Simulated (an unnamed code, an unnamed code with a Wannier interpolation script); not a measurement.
**Si3NiP4 (I-42m): what limits a Wannier interpolation of GW**

Wanted: errors and cost of interpolated bands of Si3NiP4 (I-42m) under coarser or faulty settings.

Calculated with the unnamed code; maximally localised Wannier functions, LDA, plane waves, PAW; PAW set soft_1.

This is a report of a sequence of runs, with most program output left out.

In doubt: one-shot GW on d or f shells is unsure (steps 4, 5, 6), so the values of those runs are not to be relied on.

## Step 1: Starting point

It takes space group I-42m (No. 121, tetragonal). Conventional cell: a = 5.160 Å, b = 5.160 Å, c = 10.350 Å, α = 90.00°, β = 90.00°, γ = 90.00°. Nearest to Si lie 4 P at 2.24 Å. Nearest to Si lie 4 P at 2.28 Å. Nearest to Ni lie 4 P at 2.16 Å. Nearest to P lie 1 Ni at 2.16 Å and 3 Si at 2.24 to 2.28 Å. Farther neighbours are not listed.

As a file:

```cif
data_structure
_symmetry_space_group_name_H-M 'P 1'
_symmetry_Int_Tables_number 1
_cell_length_a 6.3319
_cell_length_b 6.3319
_cell_length_c 6.3319
_cell_angle_alpha 131.911
_cell_angle_beta 131.911
_cell_angle_gamma 70.370
_cell_volume 137.78
loop_
_atom_site_label
_atom_site_type_symbol
_atom_site_fract_x
_atom_site_fract_y
_atom_site_fract_z
_atom_site_occupancy
Si1 Si 0.50000 0.50000 0.00000 1
Si2 Si 0.25000 0.75000 0.50000 1
Si3 Si 0.75000 0.25000 0.50000 1
Ni4 Ni 0.00000 0.00000 0.00000 1
P5 P 0.63860 0.12420 0.00000 1
P6 P 0.87580 0.87580 0.51440 1
P7 P 0.12420 0.63860 0.00000 1
P8 P 0.36140 0.36140 0.48560 1
```

The cell and positions come from the Crystallography Open Database and are kept as given unless a step says otherwise.

## Step 2: Wannier model on 8×8×8

File input.yaml:

```yaml
crystal:
  lattice:
    - [-2.5799, 2.5799, 5.175]
    - [2.5799, -2.5799, 5.175]
    - [2.5799, 2.5799, -5.175]
  atoms:
    - { symbol: Si, position: [0.5, 0.5, 0.0] }
    - { symbol: Si, position: [0.25, 0.75, 0.5] }
    - { symbol: Si, position: [0.75, 0.25, 0.5] }
    - { symbol: Ni, position: [0.0, 0.0, 0.0] }
    - { symbol: P, position: [0.6386, 0.1242, 0.0] }
    - { symbol: P, position: [0.8758, 0.8758, 0.5144] }
    - { symbol: P, position: [0.1242, 0.6386, 0.0] }
    - { symbol: P, position: [0.3614, 0.3614, 0.4856] }
kpoints:
  mp_grid: { grid: [4, 4, 4] }
hamiltonian:
  xc: lda
  pseudopotentials: { kind: paw, paw: { folder: soft_1 }, xc_functional: pbe }
scf:
  occupations: { method: fixed }
  n_extra_bands: 73
output:
  wannier:
    kmesh: [8, 8, 8]
    projections:
      - { species: Ni, l: d, shell: 3 }
      - { species: P, l: p, shell: 3 }
      - { species: Si, l: s, shell: 3 }
      - { species: Si, l: p, shell: 3 }
    minimise: true
    write_hr: true
    seedname: w
    conv_tol: 1.0e-06
    max_iter: 20000
    stability_check: false
    disentanglement:
      window: [-0.89, 16.81]
      frozen_window: [-0.89, 11.88]
      conv_tol: 1.0e-08
```

On the command line:

```console
dft run input.yaml --threads 4 --pin off --max-ram 18432MiB --backend cpu --events-out ev --progress --plain --runs-dir out
```

Wall time 57 s (4 threads of Arm Neoverse V1, shared host); peak memory 2.9 GiB.

The run ended with an error after its SCF cycle had converged; no result of it is taken.

The program's message: “Error: <dir> a combination of the trial orbitals is all but absent from every band inside the outer window at ik = 221: its weight there is 6.4e-15 of the largest combination's or less, which the comp …”

## Step 3: Wannier model on 8×8×8

Localised functions give a small Hamiltonian that interpolates between mesh points at no cost.

input.yaml, as its differences from that of step 2:

```diff
@@ -26,2 +26,3 @@
     projections:
+      - { species: Ni, l: s, shell: 4 }
       - { species: Ni, l: d, shell: 3 }
@@ -37,4 +38,4 @@
     disentanglement:
-      window: [-0.89, 16.81]
-      frozen_window: [-0.89, 11.88]
+      window: [-0.89, 27.94]
+      frozen_window: [-0.89, 12.78]
       conv_tol: 1.0e-08
```

Wall time 3.9 min (4 threads); peak memory 2.9 GiB.

This step gave:

- gauge-invariant spread: 80.85 Å²
- diagonal spread: 0.1968 Å²
- off-diagonal spread: 19.86 Å²
- total spread: 100.9 Å²
- least projectability: 0.02257
- localisation steps: 3356
- disentanglement steps: 986
- r.m.s. interpolation error: 0.01183 eV
- r.m.s. error near the gap: 0.01655 eV

Near the gap the model misses directly solved bands by 16.6 meV r.m.s. and by 383 meV at most in the window tested. This tests the starting bands, not the corrections carried with them.

Frozen up to 4.19 eV; above it the model need not follow the bands. Electronic bands along the path, in eV, zero at the valence-band top:

```csv
point,band 22,band 23,band 24,band 25,band 26,band 27,band 28,band 29
Γ,-1.65,-0.42,0.00,0.00,0.50,0.69,2.14,2.14
halfway,-1.60,-1.37,-1.06,-0.11,0.78,2.01,2.22,2.52
X,-1.55,-0.75,-0.40,-0.31,0.68,1.35,1.56,2.56
halfway,-1.54,-1.05,-0.43,-0.35,0.93,1.35,1.97,2.57
P,-1.54,-1.39,-0.42,-0.42,1.27,1.27,2.46,2.79
halfway,-1.67,-1.08,-0.85,-0.81,1.63,1.73,2.21,2.41
N,-1.65,-1.49,-1.28,-0.71,1.73,1.94,2.06,3.02
halfway,-1.79,-0.97,-0.91,-0.34,1.27,1.51,1.87,1.90
Γ,-1.65,-0.42,0.00,0.00,0.50,0.69,2.14,2.14
halfway,-1.93,-1.05,-0.73,-0.73,0.31,1.05,1.43,1.55
M,-2.24,-1.03,-1.03,-0.94,0.29,0.39,0.39,0.61
halfway,-1.99,-1.28,-1.05,-0.97,0.35,0.98,1.00,1.05
S,-1.74,-1.49,-0.84,-0.78,0.50,1.88,2.01,2.23
jump to S0,-1.74,-1.49,-0.84,-0.78,0.50,1.88,2.01,2.23
halfway,-1.76,-0.94,-0.87,-0.75,1.34,1.79,2.15,2.26
Γ,-1.65,-0.42,0.00,0.00,0.50,0.69,2.14,2.14
jump to X,-1.55,-0.75,-0.40,-0.31,0.68,1.35,1.56,2.56
halfway,-1.60,-0.90,-0.42,-0.35,0.74,1.63,1.66,2.52
R,-1.71,-1.15,-0.64,-0.47,0.94,1.84,2.29,2.42
jump to G,-1.71,-1.15,-0.64,-0.47,0.94,1.84,2.29,2.42
halfway,-1.83,-1.46,-1.12,-0.89,0.91,1.00,1.30,1.50
M,-2.24,-1.03,-1.03,-0.94,0.29,0.39,0.39,0.61
```

The same for Kohn-Sham, solved directly:

```csv
point,band 22,band 23,band 24,band 25,band 26,band 27,band 28,band 29
Γ,-1.65,-0.42,0.00,0.00,0.50,0.69,2.14,2.14
X,-1.55,-0.75,-0.40,-0.31,0.68,1.35,1.56,2.56
P,-1.54,-1.39,-0.42,-0.42,1.27,1.27,2.46,2.79
N,-1.65,-1.49,-1.28,-0.71,1.73,1.94,2.06,3.02
Γ,-1.65,-0.42,0.00,0.00,0.50,0.69,2.14,2.14
M,-2.24,-1.03,-1.03,-0.94,0.29,0.39,0.39,0.61
S,-1.74,-1.49,-0.83,-0.78,0.50,1.89,2.02,2.23
S0,-1.74,-1.49,-0.83,-0.78,0.50,1.89,2.02,2.23
Γ,-1.65,-0.42,0.00,0.00,0.50,0.69,2.14,2.14
X,-1.55,-0.75,-0.40,-0.31,0.68,1.35,1.56,2.56
R,-1.71,-1.15,-0.64,-0.47,0.94,1.84,2.29,2.42
G,-1.71,-1.15,-0.64,-0.47,0.94,1.84,2.29,2.42
M,-2.24,-1.03,-1.03,-0.94,0.29,0.39,0.39,0.61
```

## Step 4: G0W0: 4×4×4 mesh, 574 empty bands, screening to 150 eV, PAW set soft_1 files

G0W0 replaces the xc potential by the self-energy, built once from these orbitals. Only a window of levels is corrected, while the sums run over the empty bands that the input names.

This step: G0W0 on LDA, plane waves, PAW; PAW set soft_1.

input.yaml, the sections that differ from step 3:

```yaml
scf:
  occupations: { method: fixed }
gw:
  n_empty_bands: 574
  ecut_chi: 150.0
  qp_bands: [v17, c10]
  screening: { model: contour_deformation }
# crystal, kpoints, hamiltonian: as in step 3
# output: removed
```

Elapsed: 52 min, on 4 threads; peak memory 4.1 GiB; 3.4 h of CPU time.

The G0W0 gap on the mesh is 0.489 eV.

## Step 5: G0W0: 2×2×2 mesh, 574 empty bands, screening to 150 eV, PAW set soft_1 files

input.yaml, as its differences from that of step 4:

```diff
@@ -15,3 +15,3 @@
 kpoints:
-  mp_grid: { grid: [4, 4, 4] }
+  mp_grid: { grid: [2, 2, 2] }
 hamiltonian:
```

It took 1.9 min on 4 threads; peak memory 2.4 GiB; 7.5 min of CPU time.

The G0W0 gap on the mesh is 0.468 eV.

## Step 6: G0W0: 4×4×4 mesh, 267 empty bands, screening to 90 eV, PAW set soft_1 files

input.yaml, as its differences from that of step 5:

```diff
@@ -15,3 +15,3 @@
 kpoints:
-  mp_grid: { grid: [2, 2, 2] }
+  mp_grid: { grid: [4, 4, 4] }
 hamiltonian:
@@ -22,4 +22,4 @@
 gw:
-  n_empty_bands: 574
-  ecut_chi: 150.0
+  n_empty_bands: 267
+  ecut_chi: 90
   qp_bands: [v17, c10]
```

Run time: 7.9 min. Hardware: 4 threads; peak memory 1.5 GiB.

The G0W0 gap on the mesh is 0.446 eV.

## Step 7: Interpolated results

Times are wall times on 4 threads of Arm Neoverse V1, shared host, good to a factor of about two.

```csv
GW mesh,empty bands,cutoff (eV),frequency,gap on mesh (eV),gap over zone (eV),direct gap (eV),valence width (eV),GW time
4×4×4,574,150,contour deformation,0.489,0.489,0.770,9.680,52 min
2×2×2,574,150,contour deformation,0.468,0.410,0.696,9.693,1.9 min
4×4×4,267,90,contour deformation,0.446,0.446,0.738,9.697,7.9 min
```

## Step 8: Summary of results

| Item | Value |
| --- | --- |
| 4×4×4 mesh, 574 empty bands, screening to 150 eV, PAW set soft_1 files | 0.49 eV |
| 2×2×2 mesh, 574 empty bands, screening to 150 eV, PAW set soft_1 files | 0.41 eV |
| 4×4×4 mesh, 267 empty bands, screening to 90 eV, PAW set soft_1 files | 0.45 eV |

In words: The largest change, −0.08 eV in the gap over the zone, comes with 2×2×2 mesh, 574 empty bands, screening to 150 eV, PAW set soft_1 files. The first run is a reference, not a converged one, and where a row moves several settings no single cause can be named. Rows on another GW mesh add that mesh's corrections to the bands of the one model. With 2×2×2 mesh, 574 empty bands, screening to 150 eV, PAW set soft_1 files the gap over the zone moves by −0.08 eV and that on the mesh by −0.02 eV. With 4×4×4 mesh, 267 empty bands, screening to 90 eV, PAW set soft_1 files the gap over the zone moves by −0.04 eV and that on the mesh by −0.04 eV. Gaps over the zone and on the mesh differ where an edge lies off the mesh, or where a GW run starts from another density: the starting gap over the zone is 0.293 eV, on the GW meshes it is 0.293 eV and 0.340 eV. The 4×4×4 mesh is coarse for this cell (its supercell is 25 Å along the shortest edge). The RPA ε∞ on it, from the LDA start, is 18.89 and 20.55; such meshes misread the long-range screening, most where the gap is narrow. The runs have no spin polarisation. For a closed low-spin shell that is the natural state; where a d or f shell is open it is a constraint, and the gap is then not the crystal's own. With d states at the gap, one-shot GW leans hard on its start.

[Paths, hosts, dates, memory and timing lines, banners, echoed tables and standing remarks are left out of the program output.]

[Logs are printed without paths, hosts, clocks, repeated set-up lines and the standing remarks that a program may print on its own settings, such as how far it seeks lower states.]

[Runs of the session that timed out or met a known fault of the program may be left out.]

[Hosts, paths, dates, database ids (printed as entryN), source tags and the programs' standing remarks are cut or masked in the printed files.]
